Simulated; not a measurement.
# Bilayer AB-type graphene: surface electronic structure

How far below the vacuum do the levels of bilayer AB-type graphene lie, and where along the normal do they sit?

What experiments report for this system:
- Work function, 2 ML region (tentatively 3x3-like interface): 4.42 eV (threshold X-PEEM, erfc fit, Schottky corrected; furnace (CCS) grown on 6H-SiC(000-1), 2 ML region; local region on SiC; value depends on interface chemical state and charge transfer; interface assignment tentative; Schottky-corrected threshold). “Microscopic correlation between chemical and electronic states in epitaxial graphene on SiC(000-1)”, 2011, arxiv:1104.1359.
- Band energy, crossing of 2p-pi and 2p-sigma bands, below Fermi level: 5.8 eV (UPS, He I; as-grown CVD bilayer on CuNi(111); UPS peak, not momentum resolved; band crossing assigned from literature; bilayer on metal substrate). “Chemically Induced Transformation of CVD-Grown Bilayer Graphene into Single Layer Diamond”, 2019, arxiv:1901.02131.
- Band energy, splitting of the two pi bands at M, lower two branches (uncovered regions): 0.38 eV (ARPES; bilayer graphene on SiC half covered by 1H-TaSe2; 10 K; Lower two branches in a spectrum showing two sets of pi bands; assigned by comparison with as-grown graphene; doped by SiC substrate). “Controlling structure and interfacial interaction of monolayer TaSe2 on bilayer graphene”, 2024, pmc:11018566.

Method: DFT, PBEsol, plane-wave PAW, default files, scalar-relativistic.

**1. Starting point**

The cell holds 4 atoms: 4 C. Its edges and angles: a = 2.456 Å, b = 2.456 Å, c = 18.503 Å, α = 90.0°, β = 90.0°, γ = 60.0°. It derives from C. How the cell was made: sheets cut from a layered crystal; 2 sheets. Regions: L1, 2 atoms (2 C); L2, 2 atoms (2 C). Vacuum lies along c.

**2. Relaxation**

The cut or typed positions aren't at rest, and spectra shift with geometry, so the relaxation comes first. A dispersion term is on, which sets the spacing of the sheets.

File input.yaml:

```yaml
crystal:
  lattice:
    - [2.456454649, 0.0, 0.0]
    - [1.228117091, 2.127415769, 0.0]
    - [0.0, 0.0, 18.5034818852]
  atoms:
    - { symbol: C, position: [0.185059276, 0.185059276, 0.594670882] }
    - { symbol: C, position: [0.518408531, 0.518408531, 0.594635655] }
    - { symbol: C, position: [0.509192325, 0.509192325, 0.405364345] }
    - { symbol: C, position: [0.842541579, 0.842541579, 0.405329118] }
kpoints:
  mp_grid: { grid: [18, 18, 1] }
scf:
  occupations: { method: fermi_dirac, width: 0.05 }
  n_extra_bands: 8
hamiltonian:
  xc: pbesol
  pseudopotentials: { kind: paw }
  dispersion: d3bj
output:
  forces: true
  write_potential: true
  volumetric_format: []
relax:
  f_tol: 0.03
  max_steps: 45
  cell: { fix: [c, alpha, beta] }
```

On the command line:

```
> dft run input.yaml --threads 2 --pin off --max-ram 4096MiB --backend cpu --events-out ev --progress --plain --runs-dir out
```

Numbers of over 12 decimals in the logs are rounded to 6 here.

The log of the run:

```text
scf.n_extra_bands = 8 over 8 filled bands (N_el = 16.0): the run solves 16 bands
Engine: dft, aarch64-unknown-linux-gnu
Pseudopotentials: kind: paw
Pseudopotential: C, paw, valence charge 4, recommended cutoff 420 eV (normal), C.paw
Functional definition: PBEsol
  exchange = pbesol_x
  correlation = pbesol_c
Crystal: 4 atoms, lattice volume = 96.697 Å³
Basis set: ecut = 420 eV, 1819 PW (Γ), exchange–correlation on 36×36×250 points (8 copies of the dense FFT grid, shifted against one another)
Bands: 16, of which v1, the nominal top of the filled ones, is band 8 counted from 1 (7 counted from 0)
Symmetry: 4 space group operations
Space group: C2/m (ITA 12), of the structure as read, at distance tolerance 4.6e-5 Å
k-points: 91 of 324
Non-local potential: C, projectors of the file, l = 0: 2, l = 1: 2, l = 2: 1
PAW form: soft (Blöchl's): semilocal exchange-correlation on the pseudo side does not see the compensation charge
PAW frozen core: C, regenerated for the run's functional, and the local potential with it (the file was generated under x = pbe(κ = 0.804, μ = 0.219515), c = pbe(β = 0.066725))
PAW one-centre angular grid: C, 110 points (default); XC on 64 Gauss nodes
Initial density: superposition of atomic densities (neutral atoms: chi_scale 0, normalization atom), corrected by the library's trained network
Initial wavefunctions: pseudopotential atomic-orbital guess
Functional: x = pbesol(κ = 0.804, μ = 0.123457), c = pbesol(β = 0.046)
SCF iter   1: F=—  HF=-987.050327 eV  |F-HF|=—  |Δ(HF+E_count)|=         —  Δρ=2.33e-3  dr2=4.09e-3  ethr=1.77e-3  ⟨swp⟩=5.9  Hψ=8809  notcnv=0  defer=24
preconditioner: auto → LDOS  [metal: Δε(μ)=0.018 eV  Ē_g=16.905 eV  σ=0.050 eV  W_gap=0.09  n_scr=10 (ndim 8)  ℏωp=15.1 eV  f_vac=0.610  D(μ)=0.12/eV (n_scr^D=2)  β→1.0]
SCF iter   2: F=—  HF=-987.054197 eV  |F-HF|=—  |Δ(HF+E_count)|=   3.87e-3  Δρ=1.09e-3  dr2=4.75e-3  ethr=2.56e-5  ⟨swp⟩=2.9  Hψ=3680  notcnv=0  defer=241
SCF iter   3: F=—  HF=-987.053160 eV  |F-HF|=—  |Δ(HF+E_count)|=   1.04e-3  Δρ=5.06e-4  dr2=1.03e-3  ethr=2.56e-5  ⟨swp⟩=2.5  Hψ=2370  notcnv=0  defer=241
SCF iter   4: F=—  HF=-987.052884 eV  |F-HF|=—  |Δ(HF+E_count)|=   2.75e-4  Δρ=1.22e-4  dr2=5.69e-5  ethr=6.43e-6  ⟨swp⟩=2.3  Hψ=1826  notcnv=0  defer=241
SCF iter   5: F=—  HF=-987.052853 eV  |F-HF|=—  |Δ(HF+E_count)|=   3.16e-5  Δρ=2.05e-5  dr2=9.17e-7  ethr=3.55e-7  ⟨swp⟩=2.4  Hψ=1870  notcnv=0  defer=226
SCF iter   6: F=-987.052853 eV  HF=-987.052853 eV  |F-HF|=7.89e-9  |Δ(HF+E_count)|=   1.47e-7  Δρ=6.47e-6  dr2=2.92e-8  ethr=6.25e-10  ⟨swp⟩=7.7  Hψ=8310  notcnv=0
SCF 1 converged in 6 iterations: F = -987.052853 eV  dr2 = 2.92e-8
  greatest PAW one-centre occupation: 0.673 electrons in one spin orbital (limit 2), on the C atom at site 2 (counted from 0), in its partial waves of l = 0
relax step   1: F+E_penalty+E_count = -987.05285271 eV  Δ(F+E_penalty+E_count) = +0.000e0 eV  max|allowed force component| = 2.398e-2 eV/Å  Δτ_max = 0.0000 Å  P = +0.177 GPa  Ω = 96.697 Å³  fix = [c, alpha, beta]  reactions: c -0.233 GPa; alpha +0.002, beta +0.002 GPa/rad  (6 SCF iters, dr2 threshold 1.00e-7 eV, accepted)
Crystal: 4 atoms, lattice volume = 96.804 Å³
Basis set: ecut = 420 eV, 1831 PW (Γ), exchange–correlation on 36×36×250 points (8 copies of the dense FFT grid, shifted against one another)
Initial density: handed on by an earlier stage of this run
Initial wavefunctions: those handed on with the density
SCF iter   1: F=—  HF=-987.487690 eV  |F-HF|=—  |Δ(HF+E_count)|=         —  Δρ=4.20e-2  dr2=1.43e0  ethr=3.10e-3  ⟨swp⟩=8.6  Hψ=9820  notcnv=0  defer=3
preconditioner: auto → LDOS  [metal: Δε(μ)=0.028 eV  Ē_g=17.253 eV  σ=0.050 eV  W_gap=0.14  n_scr=10 (ndim 8)  ℏωp=15.1 eV  f_vac=0.643  D(μ)=0.12/eV (n_scr^D=2)  β→1.0]
SCF iter   2: F=—  HF=-987.927616 eV  |F-HF|=—  |Δ(HF+E_count)|=   4.40e-1  Δρ=2.82e-2  dr2=3.09e0  ethr=3.10e-3  ⟨swp⟩=3.3  Hψ=4053  notcnv=0  defer=211
SCF iter   3: F=—  HF=-987.054947 eV  |F-HF|=—  |Δ(HF+E_count)|=   8.73e-1  Δρ=3.51e-3  dr2=3.46e-2  ethr=3.10e-3  ⟨swp⟩=3.7  Hψ=4501  notcnv=0  defer=207
SCF iter   4: F=—  HF=-987.047127 eV  |F-HF|=—  |Δ(HF+E_count)|=   7.82e-3  Δρ=5.48e-4  dr2=1.94e-4  ethr=2.16e-4  ⟨swp⟩=2.7  Hψ=2496  notcnv=0  defer=232
SCF iter   5: F=—  HF=-987.047234 eV  |F-HF|=—  |Δ(HF+E_count)|=   1.07e-4  Δρ=2.95e-4  dr2=6.29e-5  ethr=1.21e-6  ⟨swp⟩=2.0  Hψ=2452  notcnv=0  defer=232
SCF iter   6: F=—  HF=-987.047223 eV  |F-HF|=—  |Δ(HF+E_count)|=   1.11e-5  Δρ=9.56e-5  dr2=7.02e-6  ethr=3.93e-7  ⟨swp⟩=2.0  Hψ=1891  notcnv=0  defer=232
SCF iter   7: F=-987.047222 eV  HF=-987.047222 eV  |F-HF|=3.16e-8  |Δ(HF+E_count)|=   1.39e-6  Δρ=2.02e-5  dr2=2.45e-7  ethr=2.39e-9  ⟨swp⟩=8.5  Hψ=8557  notcnv=0
SCF 2 converged in 7 iterations: F = -987.047222 eV  dr2 = 2.45e-7
relax step   2: F+E_penalty+E_count = -987.04722178 eV  Δ(F+E_penalty+E_count) = +5.631e-3 eV  max|allowed force component| = 6.488e-2 eV/Å  Δτ_max = 0.1903 Å  P = +0.222 GPa  Ω = 96.804 Å³  energy of the carried Pulay correction = -1.269e-4 eV  fix = [c, alpha, beta]  (7 SCF iters, dr2 threshold 3.82e-7 eV, rejected (line search))
Crystal: 4 atoms, lattice volume = 96.814 Å³
SCF iter   1: F=—  HF=-987.298391 eV  |F-HF|=—  |Δ(HF+E_count)|=         —  Δρ=3.12e-2  dr2=7.81e-1  ethr=3.10e-3  ⟨swp⟩=7.3  Hψ=8869  notcnv=0  defer=12
preconditioner: auto → LDOS  [metal: Δε(μ)=0.013 eV  Ē_g=16.983 eV  σ=0.050 eV  W_gap=0.07  n_scr=10 (ndim 8)  ℏωp=15.1 eV  f_vac=0.610  D(μ)=0.12/eV (n_scr^D=2)  β→1.0]
SCF iter   2: F=—  HF=-987.534056 eV  |F-HF|=—  |Δ(HF+E_count)|=   2.36e-1  Δρ=2.08e-2  dr2=1.67e0  ethr=3.10e-3  ⟨swp⟩=3.7  Hψ=4114  notcnv=0  defer=233
SCF iter   3: F=—  HF=-987.059603 eV  |F-HF|=—  |Δ(HF+E_count)|=   4.74e-1  Δρ=2.54e-3  dr2=1.82e-2  ethr=3.10e-3  ⟨swp⟩=3.1  Hψ=3867  notcnv=0  defer=228
SCF iter   4: F=—  HF=-987.055843 eV  |F-HF|=—  |Δ(HF+E_count)|=   3.76e-3  Δρ=4.11e-4  dr2=1.61e-4  ethr=1.14e-4  ⟨swp⟩=2.5  Hψ=2426  notcnv=0  defer=230
SCF iter   5: F=—  HF=-987.055882 eV  |F-HF|=—  |Δ(HF+E_count)|=   3.89e-5  Δρ=3.72e-4  dr2=1.20e-4  ethr=1.01e-6  ⟨swp⟩=2.0  Hψ=2294  notcnv=0  defer=230
SCF iter   6: F=—  HF=-987.055850 eV  |F-HF|=—  |Δ(HF+E_count)|=   3.21e-5  Δρ=4.73e-5  dr2=4.99e-6  ethr=7.48e-7  ⟨swp⟩=2.4  Hψ=1920  notcnv=0  defer=230
SCF iter   7: F=—  HF=-987.055886 eV  |F-HF|=—  |Δ(HF+E_count)|=   3.58e-5  Δρ=1.38e-5  dr2=5.62e-8  ethr=3.12e-8  ⟨swp⟩=2.3  Hψ=1736  notcnv=0  defer=230
SCF iter   8: F=—  HF=-987.055885 eV  |F-HF|=—  |Δ(HF+E_count)|=   6.38e-7  Δρ=2.13e-6  dr2=6.44e-9  ethr=3.51e-10  ⟨swp⟩=2.2  Hψ=2043  notcnv=0  defer=229
SCF iter   9: F=—  HF=-987.055885 eV  |F-HF|=—  |Δ(HF+E_count)|=  9.47e-10  Δρ=3.89e-7  dr2=1.18e-10  ethr=4.02e-11  ⟨swp⟩=2.5  Hψ=1879  notcnv=0  defer=229
SCF iter  10: F=-987.055885 eV  HF=-987.055885 eV  |F-HF|=3.41e-12  |Δ(HF+E_count)|=  5.71e-11  Δρ=3.98e-8  dr2=2.27e-12  ethr=1.00e-12  ⟨swp⟩=6.8  Hψ=5598  notcnv=0
SCF 3 converged in 10 iterations: F = -987.055885 eV  dr2 = 2.27e-12
relax step   3: F+E_penalty+E_count = -987.05588535 eV  Δ(F+E_penalty+E_count) = -3.033e-3 eV  max|allowed force component| = 1.064e-2 eV/Å  Δτ_max = 0.0513 Å  P = +0.017 GPa  Ω = 96.814 Å³  energy of the carried Pulay correction = -1.381e-4 eV  fix = [c, alpha, beta]  reactions: c -0.118 GPa; alpha +0.002, beta +0.002 GPa/rad  (10 SCF iters, accepted)
[...]
relax step   4: F+E_penalty+E_count = -987.05652117 eV  Δ(F+E_penalty+E_count) = -6.358e-4 eV  max|allowed force component| = 4.035e-3 eV/Å  Δτ_max = 0.0264 Å  P = -0.009 GPa  Ω = 96.844 Å³  energy of the carried Pulay correction = -1.734e-4 eV  fix = [c, alpha, beta]  reactions: c -0.038 GPa; alpha +0.002, beta +0.002 GPa/rad  (6 SCF iters, dr2 threshold 1.81e-8 eV, accepted)
Initial wavefunctions: pseudopotential atomic-orbital guess (no wavefunctions were taken with the density)
iter 1 solved again at ethr=2.72e-7 eV; its pass at ethr=3.10e-3 eV (dr2=4.35e-5 eV) is discarded
SCF iter   1: F=—  HF=-987.056660 eV  |F-HF|=—  |Δ(HF+E_count)|=         —  Δρ=7.31e-6  dr2=1.54e-8  ethr=2.72e-7  ⟨swp⟩=3.2  Hψ=13086  notcnv=0
eigensolver tolerance schedule: the retry pair's looser diagonalisation over-reported the residual by 2820.88 of it (diagonalisation noise at 0.33 of the residual, at the tolerance the schedule requests for it); recorded, not acted on — ethr = c·dr2/N_el stays at c = 1.0e-1
preconditioner: auto → LDOS  [metal: Δε(μ)=0.012 eV  Ē_g=16.949 eV  σ=0.050 eV  W_gap=0.06  n_scr=10 (ndim 8)  ℏωp=15.1 eV  f_vac=0.620  D(μ)=0.12/eV (n_scr^D=2)  β→1.0]
SCF iter   2: F=—  HF=-987.056684 eV  |F-HF|=—  |Δ(HF+E_count)|=   2.35e-5  Δρ=4.20e-6  dr2=3.22e-8  ethr=9.64e-11  ⟨swp⟩=3.3  Hψ=2799  notcnv=0
SCF iter   3: F=—  HF=-987.056684 eV  |F-HF|=—  |Δ(HF+E_count)|=   6.91e-9  Δρ=7.54e-7  dr2=8.02e-10  ethr=9.64e-11  ⟨swp⟩=2.3  Hψ=2221  notcnv=0
SCF iter   4: F=-987.056684 eV  HF=-987.056684 eV  |F-HF|=2.94e-10  |Δ(HF+E_count)|=  4.23e-10  Δρ=8.09e-8  dr2=5.10e-12  ethr=1.00e-12  ⟨swp⟩=8.2  Hψ=8871  notcnv=0
SCF 5 converged in 4 iterations: F = -987.056684 eV  dr2 = 5.10e-12
relax step   5: F+E_penalty+E_count = -987.05668402 eV  Δ(F+E_penalty+E_count) = -1.629e-4 eV  max|allowed force component| = 4.092e-3 eV/Å  Δτ_max = 0.0000 Å  P = -0.009 GPa  Ω = 96.844 Å³  fix = [c, alpha, beta]  reactions: c -0.042 GPa; alpha +0.002, beta +0.002 GPa/rad  stress off target by 7.56e-3 GPa on what of the cell is left free  SCF on the basis re-selected at this cell (its energy is not comparable with the rows above)  (4 SCF iters)
basis re-selected at this cell: Δ(F+E_penalty+E_count) = -1.629e-4 eV, ΔP = +0.000 GPa vs the last step (what re-selecting the basis moved, of the pressure what is left beyond the Pulay correction that the steps carried, after the strain that the cell walked since its last selection, with what the two solves' SCF thresholds leave and, on support functions, any second-order correction that the steps lacked; it is no m [...]
WARN: The output density's exchange-correlation potential varies sharply where the density is thin. Do not read a vacuum level from v_tot or v_xc, or from such a field of the output density. On a cell that repeats whose density bears no net charge and no dipole along the vacuum's axis use v_es (v_loc + v_h of the components); under efield.dipole_correction with no amplitude use v_es + v_field, which holds any externa [...]
SCF converged after 4 iterations
Free energy (F): -987.056684 eV
Harris-Foulkes:  -987.056684 eV  (|F-HF|=2.94e-10)
Internal energy: -987.055821 eV  (E = F + TS)
E sigma→0 (E₀):  -987.056252 eV
Entropy (-TS):   -0.000863 eV (-0.216 meV/atom)
Fermi energy:    -0.230698 eV
--- Per-component energies (eV) ---
  E_band       = -150.016551
  E_kinetic    = 363.418224
  E_local      = -6837.603492  (includes V_loc(G=0)·N_el)
  E_nonlocal   = 109.694464
  E_hartree    = 3239.453313
  E_xc         = -190.387483
  E_vxc        = -236.612221  (∫ρ·V_xc dr)
  E_paw        = -381.934553  (= ΣΔE_a)
  E_vpaw       = -27.820129  (= ΣTr[D̂ρ^β])
  E_aug_tail   = 0.000032  (compensation charges beyond the density's cutoff)
  E_ewald      = 2710.525565
  E_disp       = -0.306292  (pairwise vdW)
  E_core_change = 0.084402  (= ΣΔE_core)
  E_smearing   = -0.000863  (= −TS)
  E_closure    = -0.000000  (closes the sum)
  Σ components = -987.056684   (vs F -987.056684, Δ=0.00e0)
--- Forces (eV/Å), atoms counted from 1 ---
  atom   1  C     -0.00017960    -0.00010370    -0.00409181
  atom   2  C     -0.00035359    -0.00020416    -0.00135094
  atom   3  C      0.00035359     0.00020416     0.00135094
  atom   4  C      0.00017960     0.00010370     0.00409181
  max |Σ_I F_I| component: 0.00e0 eV/Å
--- Stress (GPa, compression-positive) ---
        0.007526       0.000052      -0.002951
        0.000052       0.007466      -0.001704
       -0.002951      -0.001704      -0.041784
  P = ⅓ Tr σ = -0.0089 GPa (-0.089 kbar)
--- Band table (eV; the first three rows and the last of 91) ---
  k-point 0: bands = [... 4 lower, -3.2179, -3.2174, -3.2087, -3.2084, 3.2605, 3.7350, 4.4686, 5.9806, ... 4 higher]
  k-point 1: bands = [... 4 lower, -3.5184, -3.5055, -3.3786, -3.3665, 3.3589, 3.8348, 4.5689, 6.0799, ... 4 higher]
  k-point 2: bands = [... 4 lower, -4.3439, -4.3220, -3.8040, -3.7874, 3.6542, 4.1338, 4.8699, 6.3778, ... 4 higher]
  k-point 90: bands = [... 4 lower, -6.6607, -6.6323, -2.8009, -2.4522, 1.2921, 1.6399, 7.1182, 7.3241, ... 4 higher]
--- Relaxed structure (4 steps of the walk, 3 accepted, 1 SCFs on fresh bases) ---
  F+E_penalty+E_count = -987.05668402 eV   max|allowed force component| = 4.092e-3 eV/Å   (the final SCF, on the basis selected at the relaxed cell)
  cell:  # Å, volume = 96.8435 Å³
    - [2.458355, 7.763624293757126e-5, 0]
    - [1.229134, 2.129023, 0]
    - [0, 0, 18.5034818852]
  atoms:
    - { symbol: C, position: [0.182825, 0.182825, 0.590508] }
    - { symbol: C, position: [0.516157, 0.516157, 0.590475] }
    - { symbol: C, position: [0.511443, 0.511443, 0.409525] }
    - { symbol: C, position: [0.844776, 0.844776, 0.409492] }
```

It took 35 s on 2 threads of Arm Neoverse N1, shared host; peak memory 0.43 GiB.

The steps of the relaxation:

```tsv
step	energy less that of the first step (eV)	largest force component (eV/Å)	pressure (GPa)	volume (Å³)
1	0.0000	0.0240	0.18	96.70
2	0.0056	0.0649	0.22	96.80
3	-0.0030	0.0106	0.02	96.81
4	-0.0037	0.0040	-0.01	96.84
5*	-0.0038	0.0041	-0.01	96.84
```

Relaxation steps marked * repeat the geometry before them on a plane-wave basis chosen anew for their cell, so energy and pressure can jump there. Relaxation step 2 was tried and not accepted.

The run keeps the 4 symmetry operations that it works with, so distortions that break them were not tested.

```tsv
cell as run	before	after	change
a (Å)	2.456	2.458	+0.1 %
b (Å)	2.456	2.458	+0.1 %
```

The atoms that moved most (Å, along periodic axes as changes of fractional coordinates times the final cell, across vacuum about the mean position):

```tsv
atom	dx	dy	dz	length
C4	0.008	0.005	0.077	0.078
C1	-0.008	-0.005	-0.077	0.078
C2	-0.008	-0.005	-0.077	0.078
C3	0.008	0.005	0.077	0.078
```

Final coordinates:

```cif
data_structure
_symmetry_space_group_name_H-M 'P 1'
_symmetry_Int_Tables_number 1
_cell_length_a 2.4584
_cell_length_b 2.4584
_cell_length_c 18.5035
_cell_angle_alpha 90.000
_cell_angle_beta 90.000
_cell_angle_gamma 59.999
_cell_volume 96.84
loop_
_atom_site_label
_atom_site_type_symbol
_atom_site_fract_x
_atom_site_fract_y
_atom_site_fract_z
_atom_site_occupancy
C1 C 0.18282 0.18282 0.59051 1
C2 C 0.51616 0.51616 0.59047 1
C3 C 0.51144 0.51144 0.40953 1
C4 C 0.84478 0.84478 0.40949 1
```

This step gave:

- free energy: -987.0567 eV
- energy at zero smearing: -987.0563 eV
- smearing term TS: 8.63e-4 eV
- Fermi energy: -0.2307 eV
- symmetry operations: 4
- pressure: -0.008931 GPa
- work function, upper face: 4.337 eV
- work function, lower face: 4.337 eV

The relaxation ends with a largest force component of 0.0041 eV/Å.

(Part 1 of 3 ends here.)

[Logs are printed without paths, hosts, clocks, repeated set-up lines and the standing remarks that a program may print on its own settings, such as how far it seeks lower states.]

[Hosts, paths, dates, database ids (printed as entryN), source tags and the programs' standing remarks are cut or masked in the printed files.]

[Maps of the electrostatic potential energy from the program leave out the sawtooth potential of an applied field or a dipole correction, so their vacuum need not be flat; work functions include it.]
